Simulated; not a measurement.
# BeH2 (Ibam): Se_H, q = −1, part 2 of 2

How does the lattice of BeH2 (Ibam) respond to Se_H at charge −1, and which states lie at the filling edge? The model is a cell of 72 host atoms with 1 H taken out and 1 Se put in.

Plane-wave PAW DFT, PBEsol; relaxation and single points of a defect supercell at fixed charge in a uniform background.

So far: Starting point; Geometry, PBEsol.

**3. Levels and charges at this geometry**

Level of this step: plane-wave PAW DFT, PBEsol; single point of a charged defect supercell on the structure relaxed with PBEsol.

The relaxed structure is kept and the sampling changed to a 2×2×2 shifted mesh. This run also reports how far each state near the gap is spread.

The sampling is now a 2×2×2 shifted mesh.

The input, qm1.point/input.yaml:

```yaml
crystal:
  checkpoint: "../qm1.relax.run"
  host: checkpoint
total_charge: -1
basis:
  ecutwfc: 420
  xc_grid: 2
hamiltonian:
  xc: pbesol
kpoints:
  mp_grid: { grid: [2, 2, 2], shift: [0.5, 0.5, 0.5] }
scf:
  occupations: { method: fermi_dirac, width: 0.01 }
  max_iter: 100
output:
  forces: true
  eigenvalues: true
  charged_corrections:
    epsilon: [3.63, 3.74, 3.59]
    static_epsilon: [4.37, 5.16, 5.26]
    defect_position: [0.53931, 0.46069, 0.280419]
  eigenstates: { localisation: true }
  populations: true
  band_densities: [{ bands: [v1, v1] }, { bands: [c1, c1] }]
  write_density: true
  write_potential: true
  volumetric_format: npy
  elf: true
checkpoint:
  read: "../qm1.relax.run"
  write: "../qm1.point.run"
  compress: false
  write_wavefunctions: false
  write_every: 100000
```

Command:

```sh
> dft run input.yaml --threads 4 --pin off --max-ram 7536MiB --backend cpu --events-out ev --progress --plain --runs-dir out
```

Numbers of over 12 decimals in the logs are rounded to 6 here.

Output:

```text
[...]
crystal.checkpoint: the structure is that of <dir>, a `relax` run, at its step 10: its result, under pbesol at a charge of -1 e; 72 atoms read, 0 with a starting moment; crystal.structure_sha256 for this input is
[...]
Crystal: 72 atoms, lattice volume = 527.207 Å³
Basis set: ecut = 420 eV, 10305 PW (Γ), exchange–correlation on 160×120×144 points (8 copies of the dense FFT grid, shifted against one another)
Bands: 128, of which v1, the nominal top of the filled ones, is band 56 counted from 1 (55 counted from 0)
Symmetry: 1 space group operations
[...]
k-points: 4 of 8 (time reversal used)
[...]
iter 1 solved again at ethr=4.70e-6 eV; its pass at ethr=3.10e-3 eV (dr2=5.26e-3 eV) is discarded
[...]
SCF iter   6: F=-8326.809264 eV  HF=-8326.809264 eV  |F-HF|=1.78e-8  |Δ(HF+E_count)|=   2.34e-7  Δρ=1.77e-6  dr2=2.25e-8  ethr=8.93e-11  ⟨swp⟩=11.8  Hψ=2188  notcnv=0
SCF 1 converged in 6 iterations: F = -8326.809264 eV  dr2 = 2.25e-8
[...]
SCF converged after 6 iterations
Free energy (F): -8326.809264 eV
[...]
Internal energy: -8326.809264 eV  (E = F + TS)
E sigma→0 (E₀):  -8326.809264 eV
Fermi energy:    3.287435 eV
[...]
--- Forces (eV/Å), atoms counted from 1 ---
  atom   1  Be    -0.00175618    -0.00170065     0.02438321
  atom   2  Be    -0.01169555    -0.00847752     0.01438840
  [... 1 atom left out ...]
  atom   4  Be     0.02880849    -0.02889111    -0.03340553
  [... 2 atoms left out ...]
  atom   7  Be     0.01873003    -0.06127296     0.01066347
  [... 6 atoms left out ...]
  atom  14  Be     0.01215526    -0.01845375    -0.04006335
  [... 6 atoms left out ...]
  atom  21  Be     0.02733945    -0.02692385    -0.01167545
  [... 1 atom left out ...]
  atom  23  Be    -0.00173950    -0.02449773     0.01240442
  [... 8 atoms left out ...]
  atom  32  H     -0.01178252     0.01749240     0.04637228
  [... 10 atoms left out ...]
  atom  43  H      0.00315645     0.00805841     0.00803522
  [... 11 atoms left out ...]
  atom  55  Se    -0.05438528    -0.05516459    -0.05967719
  [... 10 atoms left out ...]
  atom  66  H     -0.03276975     0.02425922     0.00024018
  [... 3 atoms left out ...]
  atom  70  H      0.00055013     0.02748214    -0.00639185
  [... 2 atoms left out ...]
  max |Σ_I F_I| component: 5.79e-5 eV/Å
[...]
F Makov-Payne    = n/a  (the rows are of the electrons' constant alone; dft place-levels tells what screens the charge)
[...]
--- Band table (eV) ---
[...]
[... further k-points left out ...]
--- Löwdin populations: 72 sites ---
  site symbol       q [e]
     0     Be      0.5903
     1     Be      0.5760
  [... 1 atom left out ...]
     3     Be      0.5670
  [... 2 atoms left out ...]
     6     Be      0.5683
  [... 6 atoms left out ...]
    13     Be      0.5964
  [... 6 atoms left out ...]
    20     Be      0.5633
  [... 1 atom left out ...]
    22     Be      0.5847
  [... 8 atoms left out ...]
    31      H      1.6010
  [... 10 atoms left out ...]
    42      H      1.5508
  [... 11 atoms left out ...]
    54     Se     17.1434
  [... 10 atoms left out ...]
    65      H      1.5658
  [... 3 atoms left out ...]
    69      H      1.5659
  [... 2 atoms left out ...]
  spilling = 0.057297 (of n_electrons = 112.000000)
--- Band densities, each state counted as filled ---
  window                                       electrons  max residual (eV)  cut levels
  bands: [v1, v1]                               2.000000             3.3e-9           0
  bands: [c1, c1]                               2.000000             2.0e-4           0
```

The job ended after 36 s (4 threads of Arm Neoverse N1, shared host; peak memory 1.6 GiB; 2.2 min of CPU time).

The column dr2 measures how far the density is from self-consistency, as an energy; F and HF (Harris–Foulkes) agree once it is small.

Under PBEsol at a 2×2×2 shifted mesh the largest force component on this structure is 0.09 eV/Å.

From eigenstates.tsv, first k-point; energies on the run's zero. The participation number counts the atoms that a state is spread over, of 72; bands count from 0.

| spin | band | energy (eV) | occupation | participation | largest share on | share |
| --- | --- | --- | --- | --- | --- | --- |
| both | 50 | -0.950 | 2.00 | 40.1 | H30 | 0.06 |
| both | 51 | -0.873 | 2.00 | 31.9 | H67 | 0.08 |
| both | 52 | -0.680 | 2.00 | 42.6 | H67 | 0.08 |
| both | 53 | 0.884 | 2.00 | 8.8 | Se55 | 0.30 |
| both | 54 | 1.149 | 2.00 | 8.1 | Se55 | 0.31 |
| both | 55 | 1.609 | 2.00 | 5.4 | Se55 | 0.41 |
| both | 56 | 4.966 | 0.00 | 57.6 | H52 | 0.04 |
| both | 57 | 5.141 | 0.00 | 48.4 | H33 | 0.05 |
| both | 58 | 5.211 | 0.00 | 63.2 | H42 | 0.03 |
| both | 59 | 5.302 | 0.00 | 60.8 | Be24 | 0.03 |
| both | 60 | 5.418 | 0.00 | 58.6 | H41 | 0.03 |

Under PBEsol at the first k-point of a 2×2×2 shifted mesh, the highest filled state is spread over 5 of 72 atoms, and the lowest empty one, 3.36 eV above it, is spread over 58 of 72 atoms.

Valence electrons by atom (Löwdin), nearest atoms first, with the excess over far atoms of the same element, which can also hold differences between inequivalent host sites (the log counts sites from 0):

| atom | distance from the centre (Å) | electrons | excess |
| --- | --- | --- | --- |
| Se55 | 0.59 | 17.143 | - |
| Be14 | 1.71 | 0.596 | 0.015 |
| Be23 | 1.87 | 0.585 | 0.003 |
| H43 | 2.26 | 1.551 | -0.036 |
| H66 | 2.38 | 1.566 | -0.021 |
| H70 | 2.38 | 1.566 | -0.021 |
| Be4 | 2.55 | 0.567 | -0.014 |
| Be7 | 2.56 | 0.568 | -0.013 |

Smooth density of the highest filled band in the ac plane at fractional y = 0.461, through the centre, with atoms of Be and H and Se within 0.45 Å of it.

Values in Å⁻³, 13 rows by 16 columns, each cell a mean:
```
 0.00  0.00  0.00  0.00  0.00  0.00  0.00  0.00  0.00  0.00  0.00  0.00  0.00  0.00  0.01  0.00
 0.00  0.00  0.00  0.00  0.00  0.00  0.00  0.00  0.00  0.00  0.00  0.00  0.00  0.00  0.00  0.00
 0.00  0.00  0.00  0.00  0.00  0.00  0.00  0.00  0.00  0.00  0.00  0.00  0.00  0.00  0.00  0.00
 0.00  0.00  0.00  0.00  0.00  0.00  0.00  0.00  0.00  0.00  0.00  0.00  0.00  0.00  0.00  0.00
 0.00  0.00  0.00  0.00  0.00  0.00  0.00  0.00  0.00  0.00  0.00  0.00  0.00  0.00  0.00  0.00
 0.00  0.00  0.00  0.00  0.00  0.01  0.02  0.01  0.00  0.00  0.00  0.00  0.00  0.00  0.00  0.00
 0.00  0.00  0.00  0.00  0.00  0.02  0.10  0.09  0.01  0.00  0.00  0.00  0.00  0.00  0.00  0.00
 0.00  0.00  0.00  0.00  0.00  0.01  0.11  0.25  0.03  0.02  0.01  0.00  0.00  0.00  0.00  0.00
 0.00  0.00  0.00  0.00  0.00  0.00  0.03  0.13 -0.05  0.08  0.08  0.01  0.00  0.00  0.00  0.00
 0.00  0.00  0.00  0.00  0.00  0.00  0.00  0.01  0.02  0.13  0.22  0.05  0.00  0.00  0.00  0.00
 0.00  0.00  0.00  0.00  0.00  0.00  0.00  0.00  0.00  0.02  0.10  0.06  0.01  0.00  0.00  0.00
 0.00  0.00  0.00  0.00  0.00  0.00  0.00  0.00  0.00  0.00  0.01  0.02  0.00  0.01  0.01  0.00
 0.00  0.00  0.00  0.00  0.00  0.00  0.00  0.00  0.00  0.00  0.00  0.00  0.00  0.01  0.01  0.00
```
Columns run along a (11.6 Å), rows up along c (9.6 Å). Atoms in or near the plane, at fractional coordinates: Be at (0.02, 0.64), Be at (0.98, 0.35), H at (0.66, 0.75), H at (0.85, 0.74), H at (0.98, 0.20), H at (0.03, 0.79), Se at (0.54, 0.34), H at (0.15, 0.26), H at (0.25, 0.84), H at (0.32, 0.26).

Smooth density of the lowest empty band in the ac plane at fractional y = 0.461, through the centre, with atoms of Be and H and Se within 0.45 Å of it.

Ten even steps from '0' (-0.27 × 1e-2 Å⁻³) to '9' (1.97 × 1e-2 Å⁻³), each cell a mean:
```
111222222222344332223322111222211
111111222222235543222222211122211
111111112111224565322222211112211
111111122211112467532222221111111
222211122221111248853222222111111
223222222222111224764333333211122
222222211122212355443344344321122
222222221111112369864433334432222
212222221111112247997543333332222
211222222111111224677643322222222
111222222111111123455433222222221
111122222211111222233322211111111
111112222211112222222221111111111
111112222221111233322111111111111
211112222222111221222111122222222
322111233322211230022111122222223
232212223333322234222111123322222
222222223345432223554211123332222
111212222234543322234321122332221
111111111223444332112221112332211
112221111122233333211111112222111
112222111122222333322111112222111
112332221122222223332211112221111
112233222222333322333221112222111
```
Columns run along a (11.6 Å), rows up along c (9.6 Å). Atoms in or near the plane, at fractional coordinates: Be at (0.02, 0.64), Be at (0.98, 0.35), H at (0.66, 0.75), H at (0.85, 0.74), H at (0.98, 0.20), H at (0.03, 0.79), Se at (0.54, 0.34), H at (0.15, 0.26), H at (0.25, 0.84), H at (0.32, 0.26).

Valence density in the ac plane at fractional y = 0.461, through the centre, with atoms of Be and H and Se within 0.45 Å of it. It is the smooth field of the valence electrons, not physical close to the nuclei.

Ten steps, logarithmic in the rise over the least value, from '0' (0 e/Å³) to '9' (28 e/Å³), each cell a mean:
```
000111100000000000000000000000000
000012210000000000000000000000000
100001232000000100000000000000011
210001233100000010011000000000012
332000012210000111111211001110011
233100001110000111112332111222111
122100000000000122111233211233211
011100000000000012211112211122221
000100000000000001111001111111111
100100000000000000000000000011111
001100000000000000000000000011100
000110000000011110000000000001110
000000000000012222100000000001111
100000000000012454210000000000111
110000000000012478731000000000011
111111000000001369973100000000011
111122100011001137985210010000011
111123210011110113554321000000011
221112221001110001223221111000012
221100111000111000111111111100001
122100000000000000000000011110000
111100000000000000000000001111000
001110000000000000000000000111100
000110000000000000000000000001100
```
Columns run along a (11.6 Å), rows up along c (9.6 Å). Atoms in or near the plane, at fractional coordinates: Be at (0.02, 0.64), Be at (0.98, 0.35), H at (0.66, 0.75), H at (0.85, 0.74), H at (0.98, 0.20), H at (0.03, 0.79), Se at (0.54, 0.34), H at (0.15, 0.26), H at (0.25, 0.84), H at (0.32, 0.26).

From the caveats of place-levels on the PBEsol run of this state at a 2×2×2 shifted mesh, each cut to its opening words:

- charge −1: it parts from the run at its places by a charge that spreads by about 1.4 Å along one vector (1.1 Å or more is wide), by its potential at epsilon [3.63, 3.74, [...]
- charge −1: its alignment with the host at atomic sites is doubtful: the mean over the far sites moves by -0.1682 eV from their farther parts to their nearer, more than [...]
- charge −1: the far atoms show a dipole or second moment of the defect's charge, for which the correction takes or leaves out 0.749 eV: further moments aren't read, and [...]
- charge −1: its sublattices stand up to 0.0662 Å off the host's, which by the two runs' forces adds about +0.01 eV to its energy against the host's, and moves the band [...]

**4. Outcome**

| Property | Result |
| --- | --- |
| charge | −1 |
| total moment | none, the run has no spin polarisation |
| energy gained in the first finished relaxation of this state as set up | 12.22 eV, from the randomly displaced start |
| largest displacement from the ideal sites | 0.59 Å |
| neighbours of Se55 | Be 2.09, Be 2.13, Be 2.40, Be 2.41, Be 2.46, H 2.51, H 2.56 Å |
| move of Se55 off its site | 0.59 Å |
| highest filled state at the first k-point | spread over 5 of 72 atoms |
| lowest empty state at the first k-point | 3.36 eV above it, spread over 58 of 72 atoms |

At charge −1 the cell relaxes by 12.22 eV from its start (a figure that depends in part on that start) in its first finished relaxation; after the last one (PBEsol) atoms stand up to 0.59 Å from the ideal sites; at the first k-point the highest filled state is spread over 5 of 72 atoms and the lowest empty one lies 3.36 eV above it. place-levels (PBEsol) holds charge −1 at 0 μB, and puts (0/−1) at 2.46 eV (no change of the lowest state) above the valence top, with a gap of 4.83 eV. The energy fell by 12.218 eV from the randomly displaced start; against the sites as typed, Se55 ends farthest off, by 0.59 Å, once the mean shift is taken out. Against a neutral run at the same places, place-levels reads the difference in charge as wide (1.41 Å where it is widest against the cell, wide from 1.13 Å); the carrier so read can be that of either run. What this leaves open: the images are only 8.0 Å apart; PBEsol makes the gap too small and tends to spread out bound carriers.

[Logs are printed without paths, hosts, clocks, repeated set-up lines and the standing remarks that a program may print on its own settings, such as how far it seeks lower states.]

[Hosts, paths, dates, database ids (printed as entryN), source tags and the programs' standing remarks are cut or masked in the printed files.]

[A defect's name tells the site on which it was built; relaxed atoms can leave that site.]

[For some hosts the program warned that the k-mesh of the response run may be too coarse for force constants and the static dielectric constant; such warnings are not shown here.]
